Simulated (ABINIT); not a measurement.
Two runs on Rb2Te (Fm-3m).

Symmetry: Fm-3m, No. 225, cubic system. The conventional cell has a = 8.562 Å, b = 8.562 Å, c = 8.562 Å, α = 90.00°, β = 90.00°, γ = 90.00°. Rb has 4 Te at 3.71 Å nearest. Nearest to Te lie 8 Rb at 3.71 Å. Farther neighbours and most contacts between anions are not listed.

```xyz
3
Lattice="0.0000 4.2811 4.2811 4.2811 0.0000 4.2811 4.2811 4.2811 0.0000" Properties=species:S:1:pos:R:3 pbc="T T T"
Rb    2.1406    2.1406    2.1406
Rb    6.4217    6.4217    6.4217
Te    0.0000    0.0000    0.0000
```

The cell and positions are those that the Materials Project relaxed with its own functionals (PBE, PBE+U or r2SCAN), kept fixed. Spin-orbit coupling is left out unless a run names it.

The first (ABINIT, G0W0 on LDA, norm-conserving files, 2×2×2 mesh, 166 bands, screening to 106.1 eV, Godby-Needs plasmon pole) moved the gap on the mesh from 1.65 eV to 2.91 eV.

Question: What gap does the second give (ABINIT, evGW0 on LDA, norm-conserving files, 2×2×2 mesh, 166 bands, screening to 106.1 eV, Godby-Needs plasmon pole, carried to self-consistency)?

3.10 eV, that is +0.18 eV from the first. Updating the levels in G widens the gap a little.

The 2×2×2 mesh is coarse for this cell, which bears on the long-range parts of exchange and screening.

The many-body steps are scalar-relativistic: spin-orbit coupling is not in them.

Measured cost of this study's runs, whether or not they are used above (ABINIT, LDA, Rb2Te, 3 atoms, cutoff 39 Ha), all on 8 MPI ranks of Arm Neoverse N1, shared host:

| run | k-mesh | bands | screening cutoff | frequencies | runs | wall time |
| --- | --- | --- | --- | --- | --- | --- |
| SCF | 4×4×4 | – | – | – | 1 | 40 s |
| states at fixed density | 2×2×2 | 182 | – | – | 1 | 3 min |
| screening | 2×2×2 | 166 | 3.9 Ha | plasmon pole | 1 | 38 s |
| G0W0 self-energy | 2×2×2 | 166 | 3.9 Ha | plasmon pole | 1 | 21 s |
| evGW0 self-energy, one cycle | 2×2×2 | 166 | 3.9 Ha | plasmon pole | 4 | 66 to 72 s each |

Each time is that of one step. Some steps read the files of earlier runs, which need not all be listed here.

[Paths, hosts, dates, memory and timing lines, banners, echoed tables and standing remarks are left out of the program output.]

[Logs are printed without paths, hosts, clocks, repeated set-up lines and the standing remarks that a program may print on its own settings, such as how far it seeks lower states.]

[Runs of the session that timed out or met a known fault of the program may be left out.]

[Hosts, paths, dates, database ids (printed as entryN), source tags and the programs' standing remarks are cut or masked in the printed files.]

[G0W0 gaps are taken among the corrected bands and points alone; a level outside them can change the order at an edge.]

[Where the unnamed code stands beside ABINIT at settings called matched, ABINIT's density can come from a denser mesh and the files from another edition; pairs whose starting gaps differed by over 0.03 eV were left out, so agreement reads better than it is.]
